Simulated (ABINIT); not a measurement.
# Quasiparticle gap of CsPbI2Br (P4/mmm) in ABINIT, part 3 of 3

How does a plane-wave GW calculation on CsPbI2Br (P4/mmm) run from the first input to the gap?

ABINIT 10.8.3; PBE and many-body steps on it, plane waves. Known limits of the many-body steps: not at the basis limit; no spin-orbit coupling; coarse k mesh.

So far. Step 4 (Empty states on the mesh, 2×2×2 mesh, 162 bands): On this mesh the gap is 1.485 eV. Step 5 (Screening, 2×2×2 mesh, 148 bands, screening to 87.1 eV): Local fields lower ε∞ by 12 %. On a Γ-centred mesh this coarse the value itself is usually too large, while a short band sum pulls it down.

**6. Self-energy, 2×2×2 mesh, 148 bands, screening to 87.1 eV**

The self-energy is evaluated for the states that the input lists, and the levels follow from it, in one-shot runs by the linearised quasiparticle equation.

This step: G0W0 on PBE, plane waves, norm-conserving pseudopotentials.

File run.abi:

```
acell 3*1.0 Angstrom
rprim 
  6.375296000000 0.000000000000 0.000000000000
  0.000000000000 6.375296000000 0.000000000000
  0.000000000000 0.000000000000 5.962220000000
ntypat 4
znucl 55 82 53 35
natom 5
typat 1 2 3 3 4
xred 
  0.500000000000 0.500000000000 0.500000000000
  0.000000000000 0.000000000000 0.000000000000
  0.000000000000 0.500000000000 0.000000000000
  0.500000000000 0.000000000000 0.000000000000
  0.000000000000 0.000000000000 0.500000000000
pp_dirpath "pseudos"
pseudos "Cs.upf, Pb.upf, I.upf, Br.upf"
ecut 34
ngkpt 2 2 2
nshiftk 1
shiftk 0 0 0
kptopt 1
chksymbreak 0
istwfk *1
occopt 1
irdwfk 1
optdriver 4
nband 148
gwcalctyp 0
ecutsigx 34
symsigma 1
nkptgw 2
kptgw 
  0.5000000000 0.5000000000 0.5000000000
  0.0000000000 0.0000000000 0.0000000000
bdgw 
  48 51
  48 51
ecuteps 3.2
irdscr 1
ppmodel 1
indata_prefix "in"
outdata_prefix "out"
tmpdata_prefix "tmp"
```

On the command line:

```bash
OMP_NUM_THREADS=1 mpirun -n 4 abinit run.abi > log
```

Numbers of over 12 decimals in the logs are rounded to 6 here.

The program printed:

```text
.Version 10.8.3 of ABINIT. v10.8.2 released Aug 2026.

 Symmetries : space group P4/m m m (#123); Bravais tP (primitive tetrag.)
[... echo of the input left out ...]
== DATASET  1 ==================================================================
-   mpi_nproc: 4, omp_nthreads: 1 (-1 if OMP is not activated)

--- !DatasetInfo
iteration_state: {dtset: 1, }
dimensions: {natom: 5, nkpt: 6, mband: 148, nsppol: 1, nspinor: 1, nspden: 1, mpw: 15544, }
cutoff_energies: {ecut:  34.0, pawecutdg:  -1.0, }
electrons: {nelect:   9.80000000E+01, charge:   0.00000000E+00, occopt:   1.00000000E+00, tsmear:   1.00000000E-02, }

 SIGMA: Calculation of the GW corrections

 Based on a program developped by R.W. Godby, V. Olevano, G. Onida, and L. Reining.
 Incorporated in ABINIT by V. Olevano, G.-M. Rignanese, and M. Torrent.
.Using double precision arithmetic ; gwpc =  8

[... cell and pseudopotentials left out ...]
--------------------------------------------------------------------------------

 ==== K-mesh for the wavefunctions ====
 Number of points in the irreducible wedge :     6
[... list of points left out ...]
 Together with 16 symmetry operations and time-reversal symmetry
 yields     8 points in the full Brillouin Zone.

 ==== Q-mesh for screening function ====
 Number of points in the irreducible wedge :     6
[... list of points left out ...]
 Together with 16 symmetry operations and time-reversal symmetry
 yields     8 points in the full Brillouin Zone.

 vcoul_init : cutoff-mode = AUXILIARY_FUNCTION
 q-points for optical limit:   1
     1)      0.000010    0.000020    0.000030
 setmesh: FFT mesh size selected  =    64x   64x   60
          total number of points  =       245760

 Number of electrons calculated from density =   98.0000; Expected =   98.0000
 average of density, n =  0.059927
 r_s =    1.5852
 omega_plasma =   23.6138 [eV]

 === KS Band Gaps ===
  >>>> For spin  1
   Minimum direct gap =   1.4850 [eV], located at k-point      :   0.5000  0.5000  0.5000
   Fundamental gap    =   1.4850 [eV], Top of valence bands at :   0.5000  0.5000  0.5000
                                       Bottom of conduction at :   0.5000  0.5000  0.5000
 SIGMA fundamental parameters:
 PLASMON POLE MODEL  1
 number of plane-waves for SigmaX                15485
 number of plane-waves for SigmaC and W            461
 number of plane-waves for wavefunctions         15485
 number of bands                                   148
 number of independent spin polarizations            1
 number of spinorial components                      1
 number of k-points in IBZ                           6
 number of q-points in IBZ                           6
 number of symmetry operations                      16
 number of k-points in BZ                            8
 number of q-points in BZ                            8
 number of frequencies for dSigma/dE                 9
 frequency step for dSigma/dE [eV]                0.25
 number of omega for Sigma on real axis              0
 max omega for Sigma on real axis  [eV]           0.00
 zcut for avoiding poles [eV]                     0.10

 EPSILON^-1 parameters (SCR file):
 dimension of the eps^-1 matrix on file            461
 dimension of the eps^-1 matrix used               461
 number of plane-waves for wavefunctions         15485
 number of bands                                   148
 number of q-points in IBZ                           6
 number of frequencies                               2
 number of real frequencies                          1
 number of imag frequencies                          1

 matrix elements of self-energy operator (all in [eV])

 Perturbative Calculation

--- !SelfEnergy_ee
iteration_state: {dtset: 1, }
kpoint     : [   0.500,    0.500,    0.500, ]
spin       : 1
KS_gap     :    1.485
QP_gap     :    2.523
Delta_QP_KS:    1.038
data: !SigmaeeData |
     Band     E0 <VxcDFT>   SigX SigC(E0)      Z dSigC/dE  Sig(E)    E-E0       E
       48   1.529 -13.323 -16.141   2.421   0.791  -0.264 -13.637  -0.315   1.215
       49   2.392 -14.634 -16.789   1.962   0.801  -0.248 -14.789  -0.154   2.238
       50   3.877 -10.437  -6.670  -2.681   0.813  -0.230  -9.554   0.883   4.761
       51   3.877 -10.437  -6.670  -2.681   0.813  -0.230  -9.554   0.883   4.761

--- !SelfEnergy_ee
iteration_state: {dtset: 1, }
kpoint     : [   0.000,    0.000,    0.000, ]
spin       : 1
KS_gap     :    4.435
QP_gap     :    5.180
Delta_QP_KS:    0.745
data: !SigmaeeData |
     Band     E0 <VxcDFT>   SigX SigC(E0)      Z dSigC/dE  Sig(E)    E-E0       E
       48   1.118 -13.026 -16.044   2.479   0.789  -0.268 -13.451  -0.425   0.693
       49   1.118 -13.026 -16.044   2.479   0.789  -0.268 -13.451  -0.425   0.693
       50   5.553  -6.170  -2.807  -2.982   0.840  -0.190  -5.850   0.320   5.873
       51   6.453  -6.173  -2.737  -2.919   0.839  -0.192  -5.739   0.434   6.887

== END DATASET(S) ==============================================================
================================================================================

 -outvars: echo values of variables after computation  --------
           etotal      0.0000000000E+00
            nband         148
             nkpt           6
          spgroup         123
 [... the other variables as echoed above ...]

 Calculation completed.
```

It took 26 s on 4 MPI ranks of Intel Xeon Platinum 8375C at 2.90GHz (Ice Lake), shared host; peak memory 2.3 GiB.

Numbers from this step:

* G0W0 gap on the points computed: 2.523 eV
* starting gap on the mesh: 1.485 eV
* k of the valence top: 0.5, 0.5, 0.5
* k of the conduction bottom: 0.5, 0.5, 0.5
* Z at the valence top: 0.801
* Z at the conduction bottom: 0.813
* least direct G0W0 gap on the computed points: 2.523 eV

The gap on the mesh goes from 1.48 eV to 2.52 eV, a correction of +1.04 eV.

Limits: finite bands, cutoff and mesh; no spin-orbit coupling; coarse k mesh. v1 is the top filled band, c1 the lowest empty one. The levels before and after the correction (eV, zero at the valence-band top of each column):

```csv
,conduction bottom,valence top
Kohn-Sham,1.48,0.00
G0W0,2.52,0.00
```

```csv
,level,energy (eV)
Kohn-Sham,(0.5 0.5 0.5) v2,-0.863
Kohn-Sham,(0.5 0.5 0.5) v1,0.000
Kohn-Sham,(0.5 0.5 0.5) c1-c2,1.485
G0W0,(0.5 0.5 0.5) v2,-1.023
G0W0,(0.5 0.5 0.5) v1,0.000
G0W0,(0.5 0.5 0.5) c1-c2,2.523
```

**7. Where the time went**

Times are wall times on 4 MPI ranks of Intel Xeon Platinum 8375C at 2.90GHz (Ice Lake), shared host, good to a factor of about two.

```csv
step,time,share,memory (GiB)
ground state,5.4 min,27 %,0.75
bands along the symmetry lines,4.7 min,24 %,0.81
empty states on the mesh,5.7 min,29 %,0.64
screening,3.4 min,17 %,3.6
self-energy,26 s,2 %,2.3
```

**8. Results**

```json
{
  "PBE gap": "1.48 eV, direct",
  "G0W0 gap on the mesh": "2.52 eV",
  "GW settings": "2×2×2 mesh, 148 bands, screening to 87.1 eV, Godby-Needs plasmon pole",
  "known limits": "not at the basis limit; no spin-orbit coupling; coarse k mesh"
}
```

In words: G0W0 moves the gap on the mesh from 1.48 eV to 2.52 eV (+1.04 eV), with Z of 0.80 and 0.81 at the edges. Local fields lower the RPA ε∞ on this mesh from 11.16 to 9.80; a Γ-centred mesh this coarse tends to raise both, most where the direct gap is narrow, while a short band sum lowers them. Only 2 of the mesh's irreducible points were corrected, so a valley elsewhere could overtake. Bands and cutoff are finite, so the gap is not at the basis limit. The miss can reach some tenths of an eV and take either sign; the mesh is an error of its own. In the G0W0 run levels were corrected at 2 k points alone, so a gap called «on the mesh» is the least over those, and an edge elsewhere would be missed. The 2×2×2 mesh is coarse for this cell, which bears on the long-range parts of exchange and screening. Where an edge is built on 6p states of lead, bismuth or thallium, scalar-relativistic gaps usually stand too wide, by a few tenths to over one eV. The many-body steps are scalar-relativistic: spin-orbit coupling is not in them.

[Paths, hosts, dates, memory and timing lines, banners, echoed tables and standing remarks are left out of the program output.]

[Logs are printed without paths, hosts, clocks, repeated set-up lines and the standing remarks that a program may print on its own settings, such as how far it seeks lower states.]

[Runs of the session that timed out or met a known fault of the program may be left out.]

[Hosts, paths, dates, database ids (printed as entryN), source tags and the programs' standing remarks are cut or masked in the printed files.]

[G0W0 gaps are taken among the corrected bands and points alone; a level outside them can change the order at an edge.]

[Where the unnamed code stands beside ABINIT at settings called matched, ABINIT's density can come from a denser mesh and the files from another edition; pairs whose starting gaps differed by over 0.03 eV were left out, so agreement reads better than it is.]
